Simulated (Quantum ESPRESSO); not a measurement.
## LaCo5: energy over the lowest, ferro +++++ against volume, fitted and tested on a withheld row

System: LaCo5, 1 La and 5 Co in the cell, space group P6/mmm. From the study “How volume moves the moments of LaCo5”.

Method: PBE; plane waves with GBRV 1.5 PBE potentials (Quantum ESPRESSO 7.5). Settings shared by all rows: cutoff 544.23 eV, 8×8×8 k-mesh, fermi-dirac occupations, smearing width 0.05 eV. Dashes mark runs that did not finish or were not started for lack of time.

Computed values, one withheld:

| volume (factor) | energy over the lowest, ferro +++++ (meV an atom) |
| --- | --- |
| 0.92 | 20.89 |
| 0.96 | 0.00 |
| 1 | 1.66 |
| 1.04 | ? |
| 1.08 | 55.07 |

**Question.** What energy over the lowest, ferro +++++ should the row at volume = 1.04 factor hold? Fit a suitable law to the other rows.

**Law.** Energy against volume follows the Birch–Murnaghan form, which is a polynomial in the Eulerian strain: second order (which fixes B′ at 4), a parabola in t = (V/1)^(−2/3) − 1. In symbols, E = c0 + c1 t + c2 t², with energy over the lowest, ferro +++++ in meV an atom.

**Fit.** Least squares on 4 rows gives c0 = 1.5476, c1 = -413.491 and c2 = 13138.4.

| volume (factor) | t | computed | fit | computed − fit |
| --- | --- | --- | --- | --- |
| 0.92 | 0.057162 | 20.89 | 20.841 | 0.049 |
| 0.96 | 0.027588 | 0.00 | 0.140 | -0.140 |
| 1 | 0 | 1.66 | 1.548 | 0.112 |
| 1.08 | -0.050013 | 55.07 | 55.091 | -0.021 |

The slope vanishes at t = 0.01574, so the minimum lies at V = 1 × (1 + t)^(−3/2) = 0.9769. That is the minimum of this magnetic state alone.

Shape and fractional positions are held, so this modulus can lie above that of a cell free to relax.

**Prediction.** At volume = 1.04 factor, t = -0.025808, so the law predicts 20.970 meV an atom. The computed value is 21.17 meV an atom, 0.200 above the prediction. The row lies between fitted rows, so this is an interpolation.

Wall times in the study that this comes from, which may hold more runs than are used here (Quantum ESPRESSO's pw.x, LaCo5, 6 atoms, k-mesh 8×8×8, cutoff 544.2 eV), all on 4 MPI ranks of Arm Neoverse V1, shared host:

| run | level | runs | wall time |
| --- | --- | --- | --- |
| SCF | PBE, spin-polarised | 9 | 3.1 to 7.5 min each |
| SCF | PBE | 4 | 94 s to 2.6 min each |
| SCF (stopped at its time limit) | PBE, spin-polarised | 1 | 22 min |

[Hosts, paths, dates, database ids (printed as entryN), source tags and the programs' standing remarks are cut or masked in the printed files.]

[Where a cell is said to come from a database of computed structures, the database is the Materials Project.]
